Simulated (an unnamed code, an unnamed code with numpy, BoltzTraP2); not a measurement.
## MgS: Seebeck coefficient, 900 K against p-type doping, fitted and tested on a withheld row

System: MgS, 1 Mg and 1 S in the cell, space group F-43m. Cell as run: a = 3.996, b = 3.996, c = 3.996 Å, angles 60.0, 60.0, 60.0°, 2 atoms. From the study “Band extrema and thermoelectric coefficients of MgS”.

Method: DFT PBEsol, scalar-relativistic, plane waves, PAW (unnamed code). Settings shared by all rows: cutoff 420 eV. Semilocal functionals usually give gaps that are too small, and light masses that are too light along with them. Without spin–orbit coupling the valence top is threefold; the coupling would split off one band and change the heavy-hole masses.

Boltzmann transport in rigid bands with a constant relaxation time, without phonon drag. Mean of the diagonal.

Computed values, one withheld:

```
p-type doping (cm⁻³)  Seebeck coefficient, 900 K (μV/K)
            1.000e17                             1052.4
            1.000e18                              854.0
            3.000e18                              759.3
            1.000e19                              655.6
            3.000e19                              561.0
            1.000e20                                  ?
            3.000e20                              363.9
            1.000e21                              263.4
```

Q: What Seebeck coefficient, 900 K should the row at p-type doping = 1.000e20 cm⁻³ hold? Fit a suitable law to the other rows.

**Law.** For a non-degenerate semiconductor the Seebeck coefficient moves by (k/e) ln 10 = 198 μV/K for each decade of carriers, a straight line in log10 n. Only rows with |S| over 200 μV/K (a picked bound, near the onset of degeneracy) and past any maximum of |S| are used. In symbols, S = c0 + c1 log10 n, with Seebeck coefficient, 900 K in μV/K.

**Fit.** Least squares on 7 rows: the means are 19.0616 for log10 n and 644.229 for the value; the sums about the means are Sxx = 11.656 and Sxy = -2301.7. So c1 = Sxy/Sxx = -197.468 and c0 = 644.229 − c1 × 19.0616 = 4408.28.

```
p-type doping (cm⁻³)  log10 n  computed      fit  computed − fit
            1.000e17       17    1052.4  1051.32            1.08
            1.000e18       18     854.0   853.86            0.14
            3.000e18   18.477     759.3   759.66           -0.36
            1.000e19       19     655.6   656.39           -0.79
            3.000e19   19.477     561.0   562.20           -1.20
            3.000e20   20.477     363.9   364.73           -0.83
            1.000e21       21     263.4   261.45            1.95
```

The slope is -197 μV/K a decade, 100 % of the non-degenerate 198.

**Prediction.** At p-type doping = 1.000e20 cm⁻³, log10 n = 20, so the law predicts 458.92 μV/K. The computed value is 457.6 μV/K, 1.32 below the prediction (0.3 % of it). The row lies between fitted rows, so this is an interpolation. The miss is about equal to the rms residual of the fit, 1.06.

Wall times in the study that this comes from, which may hold more runs than are used here (unnamed code, PBEsol, MgS, 2 atoms, cutoff 420 eV), all on 2 threads of Arm Neoverse V1, shared host:

| run | k-mesh | dense mesh | runs | wall time |
| --- | --- | --- | --- | --- |
| SCF | 6×6×6 | – | 1 | 0.6 s |
| cell relaxation | 8×8×8 | – | 2 | 2.1 to 3.8 s each |
| SCF, dense-mesh levels and bands, from a saved state | 8×8×8 | 20×20×20 | 1 | 6.9 s |
| SCF and states at listed k-points, from a saved state | 8×8×8 | – | 1 | 4.5 s |

[Launcher and loader lines and one remark on files are left out of these logs.]

[Logs are printed without paths, hosts, clocks, repeated set-up lines and the standing remarks that a program may print on its own settings, such as how far it seeks lower states.]

[Hosts, paths, dates, database ids (printed as entryN), source tags and the programs' standing remarks are cut or masked in the printed files.]
